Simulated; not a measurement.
# La5Zn2Sn: valence-band photoemission, part 3 of 3

Aim: the valence spectrum of La5Zn2Sn from He I to hard X-rays, and which orbitals make each feature. Spin–orbit coupling is left out of the bands unless a step names it.

DFT, PBE, plane-wave PAW, default files, scalar-relativistic (the session's first sound run).

So far. Step 2 (The base run): At the Fermi level the DOS is 28.00 states/eV a cell, and on the broadened curves La 5d holds 74 % of the total there.

### Step 5. With LDA

This step: DFT, LDA, plane-wave PAW, default files, scalar-relativistic.

The run is repeated with LDA on the same cell, to see how much the levels hang on the functional.

input.yaml

```yaml
crystal:
  lattice:
    - [-4.16385, 4.16385, 7.167]
    - [4.16385, -4.16385, 7.167]
    - [4.16385, 4.16385, -7.167]
  atoms:
    - { symbol: La, position: [0.5, 0.5, 0.0] }
    - { symbol: La, position: [0.0, 0.0, 0.0] }
    - { symbol: La, position: [0.01832, 0.51832, 0.8337] }
    - { symbol: La, position: [0.51832, 0.68462, 0.5] }
    - { symbol: La, position: [0.68462, 0.18462, 0.1663] }
    - { symbol: La, position: [0.18462, 0.01832, 0.5] }
    - { symbol: La, position: [0.48168, 0.31538, 0.5] }
    - { symbol: La, position: [0.98168, 0.48168, 0.1663] }
    - { symbol: La, position: [0.81538, 0.98168, 0.5] }
    - { symbol: La, position: [0.31538, 0.81538, 0.8337] }
    - { symbol: Sn, position: [0.75, 0.75, 0.0] }
    - { symbol: Sn, position: [0.25, 0.25, 0.0] }
    - { symbol: Zn, position: [0.87617, 0.62383, 0.5] }
    - { symbol: Zn, position: [0.37617, 0.87617, 0.25234] }
    - { symbol: Zn, position: [0.12383, 0.37617, 0.5] }
    - { symbol: Zn, position: [0.62383, 0.12383, 0.74766] }
kpoints:
  mp_grid: { grid: [6, 6, 6] }
  band_path:
    path:
      - [[0.0, 0.0, 0.0], [0.0, 0.0, 0.5], [0.25, 0.25, 0.25], [0.0, 0.5, 0.0], [0.0, 0.0, 0.0], [0.5, 0.5, -0.5], [0.334383, 0.665617, -0.334383]]
      - [[-0.334383, 0.334383, 0.334383], [0.0, 0.0, 0.0]]
      - [[0.0, 0.0, 0.5], [-0.168766, 0.168766, 0.5]]
      - [[0.5, 0.5, -0.168766], [0.5, 0.5, -0.5]]
    npoints: 6
scf:
  occupations: { method: fermi_dirac, width: 0.05 }
  n_extra_bands: 36
hamiltonian:
  xc: lda
  pseudopotentials: { kind: paw }
output:
  forces: true
  stress: true
  dos:
    projected: true
    de: 0.05
    e_range: [-28, 12]
    nscf_kmesh: { grid: [10, 10, 10] }
  fatbands: true
```

Command:

```sh
$ dft run input.yaml --threads 4 --pin off --max-ram 8192MiB --backend cpu --events-out ev --progress --plain --runs-dir out
```

Numbers of over 12 decimals in the logs are rounded to 6 here.

The log of the run:

```text
[...]
Crystal: 16 atoms, lattice volume = 497.036 Å³
Basis set: ecut = 420 eV, 9691 PW (Γ)
Bands: 129, of which v1, the nominal top of the filled ones, is band 93 counted from 1 (92 counted from 0)
Symmetry: 16 space group operations
[...]
k-points: 30 of 216
[...]
SCF iter   1: F=—  HF=-85510.405855 eV  |F-HF|=—  |Δ(HF+E_count)|=         —  Δρ=6.41e-3  dr2=2.93e-1  ethr=1.77e-3  ⟨swp⟩=10.8  Hψ=24869  notcnv=0
[...]
SCF iter   9: F=-85510.334778 eV  HF=-85510.334778 eV  |F-HF|=7.80e-9  |Δ(HF+E_count)|=  2.62e-10  Δρ=1.30e-6  dr2=9.66e-9  ethr=5.38e-11  ⟨swp⟩=11.2  Hψ=16238  notcnv=0
SCF 1 converged in 9 iterations: F = -85510.334778 eV  dr2 = 9.66e-9
[...]
SCF converged after 9 iterations
Free energy (F): -85510.334778 eV
[...]
Internal energy: -85510.109513 eV  (E = F + TS)
E sigma→0 (E₀):  -85510.222146 eV
Entropy (-TS):   -0.225265 eV (-14.079 meV/atom)
Fermi energy:    10.332416 eV
[...]
--- Forces (eV/Å), atoms counted from 1 ---
  atom   1  La    -0.00000000    -0.00000000     0.00000000
  atom   2  La    -0.00000000     0.00000000     0.00000000
  atom   3  La    -0.05437353    -0.05437353     0.06398235
  atom   4  La     0.05437353    -0.05437353     0.06398235
  atom   5  La     0.05437353     0.05437353     0.06398235
  atom   6  La    -0.05437353     0.05437353     0.06398235
  atom   7  La    -0.05437353     0.05437353    -0.06398235
  atom   8  La     0.05437353     0.05437353    -0.06398235
  atom   9  La     0.05437353    -0.05437353    -0.06398235
  atom  10  La    -0.05437353    -0.05437353    -0.06398235
  atom  11  Sn     0.00000000    -0.00000000     0.00000000
  atom  12  Sn     0.00000000     0.00000000     0.00000000
  atom  13  Zn    -0.06992580     0.06992580    -0.00000000
  atom  14  Zn     0.06992580     0.06992580     0.00000000
  atom  15  Zn     0.06992580    -0.06992580    -0.00000000
  atom  16  Zn    -0.06992580    -0.06992580     0.00000000
  max |Σ_I F_I| component: 2.78e-17 eV/Å
--- Stress (GPa, compression-positive) ---
       -4.241010       0.000000       0.000000
        0.000000      -4.241010      -0.000000
       -0.000000       0.000000      -4.594515
  P = ⅓ Tr σ = -4.3588 GPa (-43.588 kbar)
--- Band table (eV; the first three rows and the last of 30) ---
  k-point 0: bands = [... 89 lower, 10.0052, 10.1749, 10.1749, 10.2883, 10.2956, 10.4275, 10.4674, 10.4674, ... 32 higher]
  k-point 1: bands = [... 89 lower, 10.0181, 10.0274, 10.2105, 10.2318, 10.3394, 10.3718, 10.3839, 10.5103, ... 32 higher]
  k-point 2: bands = [... 89 lower, 10.0170, 10.1077, 10.3463, 10.4153, 10.4581, 10.4966, 10.5132, 10.5721, ... 32 higher]
  k-point 29: bands = [... 89 lower, 10.0789, 10.1631, 10.2509, 10.2509, 10.3722, 10.3722, 10.4372, 10.7409, ... 32 higher]
```

It took 8.5 min on 4 threads of Arm Neoverse N1, shared host; peak memory 3.7 GiB; 34 min of CPU time.

This step gave:

| Item | Value |
| --- | --- |
| free energy | -85510.3348 eV |
| energy at zero smearing | -85510.2221 eV |
| smearing term TS | 0.2253 eV |
| Fermi energy | 10.33 eV |
| pressure | -4.359 GPa |
| share of occupied states in no projected shell | 0.0075 of the occupied states in the window |
| DOS at the Fermi level | 28.72 states/eV/cell |

Electronic bands along the path, in eV, zero at the Fermi level; # counts the bands kept:

```csv
point,#40,#41,#42,#43,#44,#45,#46,#47
Γ,-0.33,-0.16,-0.16,-0.04,-0.04,0.10,0.14,0.14
halfway,-0.30,-0.17,-0.07,-0.04,0.02,0.10,0.13,0.14
X,-0.30,-0.14,0.00,0.07,0.12,0.13,0.30,0.31
halfway,-0.31,-0.22,0.04,0.06,0.09,0.15,0.22,0.27
P,-0.36,-0.12,-0.12,0.05,0.05,0.18,0.18,0.20
halfway,-0.26,-0.11,-0.11,0.00,0.00,0.17,0.17,0.31
N,-0.37,-0.12,-0.12,-0.04,-0.04,0.19,0.19,0.30
halfway,-0.30,-0.26,-0.11,-0.07,0.00,0.02,0.04,0.22
Γ,-0.33,-0.16,-0.16,-0.04,-0.04,0.10,0.14,0.14
halfway,-0.21,-0.18,-0.18,-0.18,-0.02,0.03,0.03,0.09
M,-0.25,-0.17,-0.08,-0.08,0.04,0.04,0.11,0.41
halfway,-0.37,-0.22,-0.10,0.03,0.04,0.07,0.19,0.22
S,-0.38,-0.14,-0.07,-0.03,-0.02,0.12,0.12,0.15
jump to S0,-0.38,-0.14,-0.07,-0.03,-0.02,0.12,0.12,0.15
halfway,-0.28,-0.19,-0.14,-0.07,0.03,0.06,0.08,0.29
Γ,-0.33,-0.16,-0.16,-0.04,-0.04,0.10,0.14,0.14
jump to X,-0.30,-0.14,0.00,0.07,0.12,0.13,0.30,0.31
halfway,-0.39,-0.16,-0.11,0.09,0.10,0.25,0.27,0.30
R,-0.40,-0.34,-0.18,0.05,0.08,0.15,0.19,0.22
jump to G,-0.40,-0.34,-0.18,0.05,0.08,0.15,0.19,0.22
halfway,-0.36,-0.29,-0.15,-0.09,0.04,0.10,0.16,0.30
M,-0.25,-0.17,-0.08,-0.08,0.04,0.04,0.11,0.41
```

Of the projections kept (La s, La d, La f, Sn s, Sn p, Zn s, Zn d, not projected), the largest for each band there; the rest of the weight can lie on other orbitals:

```csv
point,#40,#41,#42,#43,#44,#45,#46,#47
Γ,La d 0.81,La d 0.80,La d 0.80,La d 0.97,La d 0.57,La d 0.44,La d 0.44,La d 0.44
X,La d 0.52,La d 0.79,La d 0.54,La d 0.89,La d 0.85,La d 0.93,La d 0.67,La d 0.88
P,La d 0.60,La d 0.81,La d 0.81,La d 0.77,La d 0.77,La d 0.72,La d 0.72,La d 0.91
N,La d 0.77,La d 0.66,La d 0.66,La d 0.63,La d 0.63,La d 0.78,La d 0.78,La d 0.70
Γ,La d 0.81,La d 0.80,La d 0.80,La d 0.97,La d 0.57,La d 0.44,La d 0.44,La d 0.44
M,La d 0.68,La d 0.87,La d 0.58,La d 0.58,La d 0.93,La d 0.93,La d 0.67,La d 0.83
```

Side by side:

```csv
quantity,this run,base run,difference
DOS at the Fermi level (states/eV/cell),28.716,28.004,0.712
```

Of the bands kept, 4 cross the Fermi level on this path.

### Step 6. Other settings

This step: DFT, PBE, plane-wave PAW, default files, scalar-relativistic; changed: scf.convergence.dr2_threshold = 1e-08, hamiltonian.pseudopotentials = {"kind": "nc", "accuracy": "standard"}.

Other settings are tried.

Edit input.yaml of step 5 so:

```diff
@@ -24,9 +24,2 @@
   mp_grid: { grid: [6, 6, 6] }
-  band_path:
-    path:
-      - [[0.0, 0.0, 0.0], [0.0, 0.0, 0.5], [0.25, 0.25, 0.25], [0.0, 0.5, 0.0], [0.0, 0.0, 0.0], [0.5, 0.5, -0.5], [0.334383, 0.665617, -0.334383]]
-      - [[-0.334383, 0.334383, 0.334383], [0.0, 0.0, 0.0]]
-      - [[0.0, 0.0, 0.5], [-0.168766, 0.168766, 0.5]]
-      - [[0.5, 0.5, -0.168766], [0.5, 0.5, -0.5]]
-    npoints: 6
 scf:
@@ -34,5 +27,6 @@
   n_extra_bands: 36
+  convergence: { dr2_threshold: 1.0e-08 }
 hamiltonian:
-  xc: lda
-  pseudopotentials: { kind: paw }
+  xc: pbe
+  pseudopotentials: { kind: nc, accuracy: standard }
 output:
@@ -45,2 +39 @@
     nscf_kmesh: { grid: [10, 10, 10] }
-  fatbands: true
```

The log of the run:

```text
Warning: output.stress: scf.convergence.dr2_threshold = 1e-8 eV is looser than the 1.6e-9 eV advised for a printed stress (1e-10 eV for each atom of the cell: 16). What an SCF threshold leaves in a stress goes as its square root, and in the free energy as the threshold itself, and one threshold admits the most on a small cell: [figures from the program's tests cut] Set scf.convergence.dr2_threshold to 1.6e-9 eV or tighter. The threshold is an SCF's pass mark: one that does not reach it within its budget of iterations ends unconverged, or closes short of it on a stop that the run arms, and scf.convergence.dr2_threshold's page says what that costs each kind of run
La: projections on atomic orbitals take those of the free atom [Kr 4d10] 4f0 5s2 5p6 5d1 6s2, of charge +0.00 (hamiltonian.pseudopotentials.projection_atoms)
scf.n_extra_bands = 36 over 109 filled bands (N_el = 218.0): the run solves 145 bands
Engine: dft, aarch64-unknown-linux-gnu
Pseudopotentials: kind: nc
Pseudopotential: La, nc, valence charge 11, recommended cutoff 1496.626244 eV (normal), La.nc.paw (PseudoDojo's, or run here from an input of PseudoDojo's; its table is named by hamiltonian.pseudopotentials.accuracy)
Pseudopotential: Sn, nc, valence charge 14, recommended cutoff 979.609905 eV (normal), Sn.nc.paw (PseudoDojo's, or run here from an input of PseudoDojo's; its table is named by hamiltonian.pseudopotentials.accuracy)
Pseudopotential: Zn, nc, valence charge 20, recommended cutoff 1142.878222 eV (normal), Zn.nc.paw (PseudoDojo's, or run here from an input of PseudoDojo's; its table is named by hamiltonian.pseudopotentials.accuracy)
Functional definition: PBE
  parameter kappa = 0.804
  parameter beta = 0.066725
  exchange = pbe_x(kappa = kappa, mu = beta*pi^2/3)
  correlation = pbe_c(beta = beta)
Crystal: 16 atoms, lattice volume = 497.036 Å³
Basis set: ecut = 1496.626244 eV, 65441 PW (Γ), exchange–correlation on 240×240×240 points (8 copies of the dense FFT grid, shifted against one another)
Bands: 145, of which v1, the nominal top of the filled ones, is band 109 counted from 1 (108 counted from 0)
Symmetry: 16 space group operations
Space group: I4/mcm (ITA 140), of the structure as read, at distance tolerance 7.9e-5 Å
k-points: 30 of 216
Non-local potential: La, projectors of the file, l = 0: 2, l = 1: 2, l = 2: 2, l = 3: 2
Non-local potential: Sn, projectors of the file, l = 0: 2, l = 1: 2, l = 2: 2, l = 3: 2
Non-local potential: Zn, projectors of the file, l = 0: 2, l = 1: 2, l = 2: 2
Initial density: superposition of atomic densities (chi_scale 0.1, normalization cell, long waves kept (reshape's long-wave potential 0.01 eV rms))
Initial wavefunctions: pseudopotential atomic-orbital guess
Functional: x = pbe(κ = 0.804, μ = 0.219515), c = pbe(β = 0.066725)
SCF iter   1: F=—  HF=-36614.711466 eV  |F-HF|=—  |Δ(HF+E_count)|=         —  Δρ=9.06e-2  dr2=6.09e1  ethr=3.10e-3  ⟨swp⟩=27.6  Hψ=47615  notcnv=0  defer=110
preconditioner: auto → Kerker (q_TF=auto, 2.378 Å⁻¹)  [metal: Δε(μ)=0.001 eV  Ē_g=10.048 eV  σ=0.050 eV  W_gap=0.00  n_scr=120 (ndim 8)  ℏωp=21.5 eV  f_vac=0.000  D(μ)=35.93/eV (n_scr^D=404)]
SCF iter   2: F=—  HF=-36604.077972 eV  |F-HF|=—  |Δ(HF+E_count)|=    1.06e1  Δρ=3.19e-2  dr2=4.66e0  ethr=3.10e-3  ⟨swp⟩=8.6  Hψ=15742  notcnv=0  defer=205
SCF iter   3: F=—  HF=-36602.981359 eV  |F-HF|=—  |Δ(HF+E_count)|=    1.10e0  Δρ=1.11e-2  dr2=1.16e0  ethr=2.14e-3  ⟨swp⟩=5.9  Hψ=9795  notcnv=0  defer=49
SCF iter   4: F=—  HF=-36602.729623 eV  |F-HF|=—  |Δ(HF+E_count)|=   2.52e-1  Δρ=3.09e-3  dr2=5.34e-2  ethr=5.30e-4  ⟨swp⟩=6.7  Hψ=13467  notcnv=0  defer=540
SCF iter   5: F=—  HF=-36602.747041 eV  |F-HF|=—  |Δ(HF+E_count)|=   1.74e-2  Δρ=1.16e-3  dr2=1.20e-2  ethr=2.45e-5  ⟨swp⟩=7.8  Hψ=13385  notcnv=0  defer=267
SCF iter   6: F=—  HF=-36602.747195 eV  |F-HF|=—  |Δ(HF+E_count)|=   1.54e-4  Δρ=4.68e-4  dr2=1.14e-3  ethr=5.52e-6  ⟨swp⟩=4.3  Hψ=9365  notcnv=0  defer=19
SCF iter   7: F=—  HF=-36602.747191 eV  |F-HF|=—  |Δ(HF+E_count)|=   4.67e-6  Δρ=1.85e-4  dr2=1.84e-4  ethr=5.24e-7  ⟨swp⟩=4.6  Hψ=7136  notcnv=0  defer=2
SCF iter   8: F=—  HF=-36602.747184 eV  |F-HF|=—  |Δ(HF+E_count)|=   7.18e-6  Δρ=2.97e-5  dr2=6.01e-6  ethr=8.45e-8  ⟨swp⟩=4.9  Hψ=7126  notcnv=0  defer=2
SCF iter   9: F=—  HF=-36602.747897 eV  |F-HF|=—  |Δ(HF+E_count)|=   7.14e-4  Δρ=1.05e-5  dr2=5.52e-7  ethr=2.76e-9  ⟨swp⟩=7.1  Hψ=14474  notcnv=0  defer=1
SCF iter  10: F=—  HF=-36602.747897 eV  |F-HF|=—  |Δ(HF+E_count)|=   7.49e-8  Δρ=2.12e-6  dr2=1.86e-8  ethr=2.53e-10  ⟨swp⟩=5.0  Hψ=10276  notcnv=0  defer=1
```

Wall time 20 min (4 threads); peak memory 7.4 GiB.

Residual by cycle:

cycle, log10 residual and a bar from the least value:
```
        1        1.8 ##############################
        2        0.7 ##########################
        3        0.1 #########################
        4       -1.3 ####################
        5       -1.9 ##################
        6       -2.9 ###############
        7       -3.7 #############
        8       -5.2 ########
        9       -6.3 #####
       10       -7.7
```

The run was cut off at its time limit.

After 10 cycles the residual stands at 1.9e-8.

### Step 7. Outcome

```yaml
least_gap_on_the_mesh_and_the_path: under 0.05 eV or none
strongest_listed_peak_within_13_ev_of_the_zero_at_1486p7_ev: 6.8 eV binding, mostly Zn 3d
strongest_listed_peak_within_13_ev_of_the_zero_at_21p2_ev: 0.3 eV binding, mostly La 5d
zn_3d_centre_of_the_filled_part: -6.77 eV (9.9 states an atom)
pbe_8p6_min_on_4_threads: no clear gap, highest Al Kα peak within 13 eV at 6.8 eV (Zn 3d)
u_11_min_on_4_threads: no clear gap, highest Al Kα peak within 13 eV at 6.8 eV (Zn 3d)
r2scan_14_min_on_4_threads: no clear gap, highest Al Kα peak within 13 eV at 7.0 eV (Zn 3d)
lda_8p5_min_on_4_threads: no clear gap, highest Al Kα peak within 13 eV at 6.8 eV (Zn 3d)
```

In words: La5Zn2Sn is without a gap at the base level, and its valence spectrum changes with photon energy as the shells' cross sections do. At 21.2 eV the valence spectrum has its highest listed peaks within 10.8 eV at 0.3 eV (La 5d) and 6.8 eV (Zn 3d). At 1486.7 eV the valence spectrum has its highest listed peaks within 13 eV at 0.3 eV (La 5d) and 6.8 eV (Zn 3d), and the deeper La 5p line at 16.6 eV is higher still (without the spin–orbit splitting that a measurement shows). The shell named is the one with most of the intensity, cross sections included, not always the one with most states there. At 21.2 eV the area is led by La 5d (80 %), at 9251.7 eV by La 5p (78 %), a shell that the model's window at 21.2 eV leaves out. These are Kohn–Sham levels; self-energy shifts and satellites are missing. Semilocal functionals underbind filled localised shells, so the Sn 4d and Zn 3d peak should lie deeper in a measurement, and spin–orbit coupling splits d and f lines of heavy atoms. Each run has its own recipe for the spectra (widths, photon energies, in some runs the light), so peak heights and places can differ between runs for that reason too. Spin–orbit coupling is left out, which matters for the heavy atoms here.

[Logs are printed without paths, hosts, clocks, repeated set-up lines and the standing remarks that a program may print on its own settings, such as how far it seeks lower states.]

[Hosts, paths, dates, database ids (printed as entryN), source tags and the programs' standing remarks are cut or masked in the printed files.]

[Maps of the electrostatic potential energy from the program leave out the sawtooth potential of an applied field or a dipole correction, so their vacuum need not be flat; work functions include it.]

[Peak lists hold at most the 14 tallest peaks of each spectrum; further lines can be left out.]
